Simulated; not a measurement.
# How Cu3SbS4 absorbs and reflects light

Aim: the dielectric function of Cu3SbS4, and the optical constants that follow from it.

Calculated with an electronic-structure code; DFT, PBEsol, plane-wave PAW, default files, scalar-relativistic, independent-particle optical response without local fields.

## Step 1: Starting point

It takes space group I-42m (No. 121, tetragonal). The conventional cell has a = 5.391 Å, b = 5.391 Å, c = 10.763 Å, α = 90.00°, β = 90.00°, γ = 90.00°. Nearest to Sb lie 4 S at 2.38 Å. Nearest to Cu lie 4 S at 2.33 Å. Nearest to Cu lie 4 S at 2.31 Å. Nearest to S lie 3 Cu at 2.31 to 2.33 Å and 1 Sb at 2.38 Å. Farther neighbours and most contacts between anions are not listed.

## Step 2: Ground state and bands

The self-consistent density comes first; it also tells whether there is a gap, which decides the occupations and the need for a Drude term.

This step: DFT, PBEsol, plane-wave PAW, default files, scalar-relativistic, ground state.

input.yaml

```yaml
crystal:
  lattice:
    - [-2.69555, 2.69555, 5.38165]
    - [2.69555, -2.69555, 5.38165]
    - [2.69555, 2.69555, -5.38165]
  atoms:
    - { symbol: Sb, position: [0.0, 0.0, 0.0] }
    - { symbol: Cu, position: [0.5, 0.5, 0.0] }
    - { symbol: Cu, position: [0.75, 0.25, 0.5] }
    - { symbol: Cu, position: [0.25, 0.75, 0.5] }
    - { symbol: S, position: [0.87469, 0.38315, 0.0] }
    - { symbol: S, position: [0.12531, 0.12531, 0.50846] }
    - { symbol: S, position: [0.38315, 0.87469, 0.0] }
    - { symbol: S, position: [0.61685, 0.61685, 0.49154] }
kpoints:
  mp_grid: { grid: [6, 6, 6] }
  band_path:
    path:
      - [[0.0, 0.0, 0.0], [0.0, 0.0, 0.5], [-0.12543938, 0.12543938, 0.5], [-0.31271969, 0.31271969, 0.31271969], [0.0, 0.0, 0.0], [0.5, 0.5, -0.5], [0.31271969, 0.68728031, -0.31271969], [0.0, 0.5, 0.0], [0.25, 0.25, 0.25], [0.5, 0.5, -0.12543938], [0.5, 0.5, -0.5]]
      - [[0.0, 0.0, 0.5], [0.25, 0.25, 0.25]]
    npoints: 6
scf:
  occupations: { method: fermi_dirac, width: 0.05 }
  n_extra_bands: 12
hamiltonian:
  xc: pbesol
  pseudopotentials: { kind: paw }
output:
  forces: true
  stress: true
  populations: true
  write_bands: true
  write_density: true
  write_potential: true
  elf: true
  volumetric_format: npy
```

Started as:

```sh
> dft run input.yaml --threads 4 --pin off --max-ram 16384MiB --backend cpu --events-out ev --progress --plain --runs-dir out
```

Numbers of over 12 decimals in the logs are rounded to 6 here.

The program printed:

```text
scf.n_extra_bands = 12 over 48 filled bands (N_el = 96.0): the run solves 60 bands
Engine: dft, aarch64-unknown-linux-gnu
Pseudopotentials: kind: paw
Pseudopotential: Sb, paw, valence charge 15, recommended cutoff 420 eV (normal), Sb.paw
Pseudopotential: Cu, paw, valence charge 19, recommended cutoff 420 eV (normal), Cu.paw
Pseudopotential: S, paw, valence charge 6, recommended cutoff 420 eV (normal), S.paw
Functional definition: PBEsol
  exchange = pbesol_x
  correlation = pbesol_c
Crystal: 8 atoms, lattice volume = 156.412 Å³
Basis set: ecut = 420 eV, 3001 PW (Γ), exchange–correlation on 90×90×90 points (8 copies of the dense FFT grid, shifted against one another)
Bands: 60, of which v1, the nominal top of the filled ones, is band 48 counted from 1 (47 counted from 0)
Symmetry: 8 space group operations
Space group: I-42m (ITA 121), of the structure as read, at distance tolerance 5.4e-5 Å
k-points: 30 of 216 (time reversal used)
Non-local potential: Sb, projectors of the file, l = 0: 2, l = 1: 2, l = 2: 2, l = 3: 2
Non-local potential: Cu, projectors of the file, l = 0: 3, l = 1: 2, l = 2: 3, l = 3: 1
Non-local potential: S, projectors of the file, l = 0: 2, l = 1: 2, l = 2: 2
PAW form: soft (Blöchl's): semilocal exchange-correlation on the pseudo side does not see the compensation charge
PAW frozen core: Sb, regenerated for the run's functional, and the local potential with it (the file was generated under x = pbe(κ = 0.804, μ = 0.219515), c = pbe(β = 0.066725))
PAW frozen core: Cu, regenerated for the run's functional, and the local potential with it (the file was generated under x = pbe(κ = 0.804, μ = 0.219515), c = pbe(β = 0.066725))
PAW frozen core: S, regenerated for the run's functional, and the local potential with it (the file was generated under x = pbe(κ = 0.804, μ = 0.219515), c = pbe(β = 0.066725))
PAW one-centre angular grid: Sb, 590 points (default); XC on 64 Gauss nodes
PAW one-centre angular grid: Cu, 590 points (default); XC on 64 Gauss nodes
PAW one-centre angular grid: S, 110 points (default); XC on 64 Gauss nodes
Initial density: superposition of atomic densities (neutral atoms: chi_scale 0, normalization atom), corrected by the library's trained network
Initial wavefunctions: pseudopotential atomic-orbital guess
Functional: x = pbesol(κ = 0.804, μ = 0.123457), c = pbesol(β = 0.046)
SCF iter   1: F=—  HF=-29715.845182 eV  |F-HF|=—  |Δ(HF+E_count)|=         —  Δρ=1.00e-2  dr2=1.09e-1  ethr=1.77e-3  ⟨swp⟩=6.5  Hψ=7441  notcnv=0  defer=43
preconditioner: auto → Resta (q_TF=auto, 2.515 Å⁻¹)  ε∞=8.0  [insulator: Δε(μ)=0.181 eV  Ē_g=8.848 eV  σ=0.050 eV  W_gap=0.54  n_scr=36 (ndim 8)  ℏωp=23.4 eV  f_vac=0.046  D(μ)=0.49/eV (n_scr^D=0)  ε∞_Penn≈8.0]
SCF iter   2: F=—  HF=-29715.840571 eV  |F-HF|=—  |Δ(HF+E_count)|=   4.61e-3  Δρ=8.98e-3  dr2=9.48e-2  ethr=1.14e-4  ⟨swp⟩=2.3  Hψ=3686  notcnv=0  defer=148
preconditioner: auto → Kerker (q_TF=auto, 2.515 Å⁻¹)  [metal: Δε(μ)=0.070 eV  Ē_g=8.952 eV  σ=0.050 eV  W_gap=0.34  n_scr=36 (ndim 8)  ℏωp=23.4 eV  f_vac=0.044  D(μ)=0.36/eV (n_scr^D=0)]
SCF iter   3: F=—  HF=-29715.821583 eV  |F-HF|=—  |Δ(HF+E_count)|=   1.90e-2  Δρ=3.06e-3  dr2=1.25e-2  ethr=9.88e-5  ⟨swp⟩=2.0  Hψ=2460  notcnv=0  defer=148
SCF iter   4: F=—  HF=-29715.818867 eV  |F-HF|=—  |Δ(HF+E_count)|=   2.72e-3  Δρ=7.47e-4  dr2=1.00e-3  ethr=1.30e-5  ⟨swp⟩=2.0  Hψ=2414  notcnv=0  defer=148
SCF iter   5: F=—  HF=-29715.819203 eV  |F-HF|=—  |Δ(HF+E_count)|=   3.37e-4  Δρ=1.44e-3  dr2=2.20e-3  ethr=1.04e-6  ⟨swp⟩=2.0  Hψ=3034  notcnv=0  defer=148
SCF iter   6: F=—  HF=-29715.818862 eV  |F-HF|=—  |Δ(HF+E_count)|=   3.41e-4  Δρ=1.32e-4  dr2=3.13e-5  ethr=1.04e-6  ⟨swp⟩=2.0  Hψ=2993  notcnv=0  defer=148
SCF iter   7: F=—  HF=-29715.818965 eV  |F-HF|=—  |Δ(HF+E_count)|=   1.02e-4  Δρ=6.20e-5  dr2=6.12e-6  ethr=3.26e-8  ⟨swp⟩=2.0  Hψ=2621  notcnv=0  defer=148
SCF iter   8: F=—  HF=-29715.818967 eV  |F-HF|=—  |Δ(HF+E_count)|=   1.88e-6  Δρ=3.08e-5  dr2=1.35e-6  ethr=6.37e-9  ⟨swp⟩=2.5  Hψ=2442  notcnv=0  defer=148
SCF iter   9: F=—  HF=-29715.818967 eV  |F-HF|=—  |Δ(HF+E_count)|=   5.11e-8  Δρ=9.79e-6  dr2=1.23e-7  ethr=1.41e-9  ⟨swp⟩=2.0  Hψ=2226  notcnv=0  defer=148
SCF iter  10: F=-29715.818967 eV  HF=-29715.818967 eV  |F-HF|=1.17e-8  |Δ(HF+E_count)|=   8.59e-9  Δρ=2.66e-6  dr2=1.42e-8  ethr=1.04e-10  ⟨swp⟩=14.2  Hψ=11987  notcnv=0
SCF 1 converged in 10 iterations: F = -29715.818967 eV  dr2 = 1.42e-8
  greatest PAW one-centre occupation: 1.000 electrons in one spin orbital (limit 2), on the Cu atom at site 1 (counted from 0), in its partial waves of l = 0
NSCF: frozen V_eff on 68 k-points
SCF converged after 10 iterations
Free energy (F): -29715.818967 eV
Harris-Foulkes:  -29715.818967 eV  (|F-HF|=1.17e-8)
Internal energy: -29715.814720 eV  (E = F + TS)
E sigma→0 (E₀):  -29715.816843 eV
Entropy (-TS):   -0.004247 eV (-0.531 meV/atom)
Fermi energy:    8.668704 eV
--- Per-component energies (eV) ---
  E_band       = -1677.194339
  E_kinetic    = 1534.070949
  E_local      = -19063.755482  (includes V_loc(G=0)·N_el)
  E_nonlocal   = 1677.055252
  E_hartree    = 8430.217929
  E_xc         = -784.938513
  E_vxc        = -787.033683  (∫ρ·V_xc dr)
  E_paw        = -11735.086281  (= ΣΔE_a)
  E_vpaw       = -1897.959185  (= ΣTr[D̂ρ^β])
  E_aug_tail   = 0.000730  (compensation charges beyond the density's cutoff)
  E_ewald      = -9774.577565
  E_core_change = 1.198261  (= ΣΔE_core)
  E_smearing   = -0.004247  (= −TS)
  E_closure    = -0.000000  (closes the sum)
  Σ components = -29715.818967   (vs F -29715.818967, Δ=0.00e0)
--- Forces (eV/Å), atoms counted from 1 ---
  atom   1  Sb    -0.00000000     0.00000000     0.00000000
  atom   2  Cu    -0.00000000     0.00000000    -0.00000000
  atom   3  Cu    -0.00000000     0.00000000     0.00000000
  atom   4  Cu    -0.00000000    -0.00000000     0.00000000
  atom   5  S      0.51907406    -0.51907406     0.49865361
  atom   6  S      0.51907406     0.51907406    -0.49865361
  atom   7  S     -0.51907406     0.51907406     0.49865361
  atom   8  S     -0.51907406    -0.51907406    -0.49865361
  max |Σ_I F_I| component: 2.22e-16 eV/Å
--- Stress (GPa, compression-positive) ---
       -1.608625       0.000000       0.000000
        0.000000      -1.608625      -0.000000
        0.000000       0.000000      -1.516481
  P = ⅓ Tr σ = -1.5779 GPa (-15.779 kbar)
--- Band table (eV; the first three rows and the last of 30) ---
  k-point 0: bands = [... 44 lower, 7.1272, 8.4288, 8.6223, 8.6444, 8.6444, 10.0948, 11.4988, 11.4988, ... 8 higher]
  k-point 1: bands = [... 44 lower, 7.4033, 7.6707, 8.2310, 8.5743, 9.1496, 10.7031, 11.3847, 11.4675, ... 8 higher]
  k-point 2: bands = [... 44 lower, 7.5640, 7.6403, 7.8968, 8.3646, 9.1169, 11.0567, 11.2209, 11.6816, ... 8 higher]
  k-point 29: bands = [... 44 lower, 7.4131, 7.4378, 7.6929, 7.6929, 9.5373, 10.1931, 10.2641, 10.2641, ... 8 higher]
--- Löwdin populations: 8 sites ---
  site symbol       q [e]
     0     Sb     13.9700
     1     Cu     18.3972
     2     Cu     18.3907
     3     Cu     18.3907
     4      S      6.5286
     5      S      6.5286
     6      S      6.5286
     7      S      6.5286
  spilling = 0.007677 (of n_electrons = 96.000000)
```

It took 16 s on 4 threads of Arm Neoverse V2, shared host; peak memory 0.82 GiB.

This step gave:

| Item | Value |
| --- | --- |
| free energy | -29715.8190 eV |
| Fermi energy | 8.669 eV |
| electrons | 96 |
| symmetry operations | 8 |
| pressure | -1.578 GPa |
| volume | 156.4 Å³ |
| gap on the path | 0 eV |

There are states at the Fermi level within the smearing, so the occupations stay smeared and the carriers get a Drude term. The cell is left with a pressure of -1.6 GPa and forces up to 0.89 eV/Å, as it stands unrelaxed at this level.

The electronic bands at the labelled points (eV, zero at the Fermi level; # counts the bands kept):

```csv
point,#24,#25,#26,#27,#28,#29,#30,#31
Γ,-1.54,-0.24,-0.05,-0.02,-0.02,1.43,2.83,2.83
halfway,-1.34,-1.01,-0.81,-0.19,0.55,2.39,2.73,2.77
X,-1.02,-0.71,-0.45,-0.44,-0.02,2.13,2.16,3.28
halfway,-1.02,-0.75,-0.50,-0.49,0.06,2.16,2.29,3.25
Y,-1.01,-0.87,-0.64,-0.58,0.25,2.21,2.56,3.12
halfway,-1.19,-1.11,-0.81,-0.58,0.70,2.10,2.62,2.96
S,-1.47,-1.39,-0.83,-0.52,0.90,1.85,2.46,3.15
halfway,-1.20,-1.07,-0.60,-0.55,0.85,2.42,2.51,2.72
Γ,-1.54,-0.24,-0.05,-0.02,-0.02,1.43,2.83,2.83
halfway,-1.57,-0.86,-0.47,-0.47,0.71,1.47,2.23,2.23
Z,-1.26,-1.23,-0.98,-0.98,0.87,1.52,1.59,1.59
halfway,-1.37,-1.19,-1.06,-0.72,0.89,1.65,1.94,2.05
S1,-1.47,-1.39,-0.83,-0.52,0.90,1.85,2.46,3.15
halfway,-1.36,-1.25,-1.00,-0.50,0.92,2.10,2.54,3.35
N,-1.30,-1.19,-0.99,-0.68,0.97,2.36,2.60,3.40
halfway,-1.09,-0.99,-0.85,-0.70,0.60,2.40,2.75,2.87
P,-0.83,-0.83,-0.72,-0.44,0.25,2.09,2.85,2.85
halfway,-1.04,-0.75,-0.61,-0.48,0.17,2.21,2.40,3.16
Y1,-1.01,-0.87,-0.64,-0.58,0.25,2.21,2.56,3.12
halfway,-1.14,-1.12,-0.89,-0.83,0.82,1.85,2.16,2.34
Z,-1.26,-1.23,-0.98,-0.98,0.87,1.52,1.59,1.59
jump to X,-1.02,-0.71,-0.45,-0.44,-0.02,2.13,2.16,3.28
halfway,-1.01,-0.71,-0.58,-0.45,0.12,2.13,2.37,3.20
P,-0.83,-0.83,-0.72,-0.44,0.25,2.09,2.85,2.85
```

Valence density in the ac plane of the conventional cell at fractional y = 0.000, with atoms of Sb and Cu within 0.2 Å of it. It is the smooth field of the valence electrons, not physical close to the nuclei.

Ten steps, logarithmic in the rise over the least value, from '_' (0 e/Å³) to '@' (45 e/Å³), each cell a mean:
```
##++::..________________..--**
--::..__________________....--
..____________________________
______________....____________
__________..--++++::__________
__________::##@@%%==..________
__________::**%%##--..________
__________..::----..__________
______________________________
..__________________________..
++--..____________________::++
@@**::__________________..==%%
%%**::__________________..==##
--::..____________________..--
______________________________
______________....____________
__________..--++++::__________
__________::##@@%%==..________
__________::**%%##--..________
__________..::----..__________
______________________________
....______________________....
==--..__________________..::==
##++::..________________..==##
```

ELF in the ac plane of the conventional cell at fractional y = 0.000, with atoms of Sb and Cu within 0.2 Å of it. It is the smooth field of the valence electrons, not physical close to the nuclei.

Values, 24 rows by 15 columns, each cell a mean:
```
0.03 0.13 0.30 0.32 0.21 0.09 0.04 0.02 0.02 0.06 0.14 0.28 0.33 0.22 0.05
0.24 0.30 0.37 0.39 0.31 0.21 0.11 0.06 0.07 0.15 0.26 0.35 0.38 0.33 0.26
0.29 0.33 0.39 0.44 0.43 0.33 0.19 0.12 0.15 0.26 0.40 0.44 0.41 0.35 0.30
0.13 0.18 0.30 0.41 0.41 0.27 0.17 0.16 0.16 0.21 0.36 0.43 0.36 0.23 0.15
0.04 0.08 0.17 0.26 0.24 0.17 0.22 0.32 0.26 0.17 0.20 0.27 0.23 0.12 0.05
0.01 0.03 0.08 0.14 0.16 0.18 0.40 0.74 0.58 0.24 0.16 0.16 0.11 0.05 0.02
0.02 0.03 0.08 0.15 0.17 0.18 0.32 0.59 0.48 0.22 0.17 0.18 0.12 0.05 0.02
0.05 0.10 0.20 0.30 0.28 0.19 0.18 0.22 0.20 0.18 0.25 0.31 0.26 0.14 0.07
0.13 0.19 0.32 0.44 0.44 0.30 0.18 0.14 0.16 0.24 0.39 0.46 0.39 0.25 0.15
0.16 0.18 0.27 0.39 0.42 0.31 0.16 0.10 0.12 0.23 0.38 0.42 0.32 0.20 0.16
0.31 0.21 0.17 0.22 0.24 0.17 0.08 0.04 0.05 0.11 0.20 0.24 0.18 0.18 0.27
0.76 0.39 0.18 0.15 0.13 0.07 0.03 0.01 0.02 0.04 0.10 0.14 0.15 0.25 0.62
0.61 0.33 0.17 0.16 0.16 0.09 0.04 0.02 0.03 0.06 0.12 0.16 0.15 0.22 0.49
0.21 0.18 0.19 0.28 0.31 0.22 0.11 0.06 0.07 0.16 0.28 0.30 0.22 0.17 0.20
0.15 0.19 0.31 0.44 0.45 0.33 0.18 0.12 0.14 0.25 0.41 0.46 0.37 0.23 0.16
0.10 0.16 0.29 0.40 0.39 0.26 0.17 0.15 0.16 0.21 0.34 0.42 0.35 0.21 0.11
0.03 0.06 0.14 0.23 0.23 0.18 0.22 0.32 0.26 0.18 0.20 0.25 0.19 0.10 0.04
0.01 0.03 0.07 0.13 0.16 0.18 0.40 0.74 0.58 0.24 0.16 0.16 0.10 0.04 0.02
0.02 0.04 0.10 0.17 0.17 0.17 0.32 0.59 0.48 0.22 0.16 0.19 0.14 0.07 0.03
0.06 0.11 0.23 0.33 0.30 0.19 0.17 0.22 0.20 0.18 0.25 0.34 0.29 0.16 0.08
0.20 0.25 0.34 0.44 0.44 0.32 0.18 0.14 0.16 0.25 0.40 0.46 0.39 0.29 0.22
0.31 0.34 0.40 0.42 0.39 0.30 0.17 0.10 0.12 0.23 0.35 0.41 0.42 0.36 0.31
0.15 0.24 0.34 0.36 0.27 0.16 0.07 0.04 0.05 0.11 0.20 0.33 0.36 0.30 0.18
0.00 0.08 0.29 0.31 0.20 0.07 0.03 0.01 0.02 0.04 0.12 0.27 0.32 0.18 0.02
```

(Continued in part 2 of 2.)

[Logs are printed without paths, hosts, clocks, repeated set-up lines and the standing remarks that a program may print on its own settings, such as how far it seeks lower states.]

[Hosts, paths, dates, database ids (printed as entryN), source tags and the programs' standing remarks are cut or masked in the printed files.]
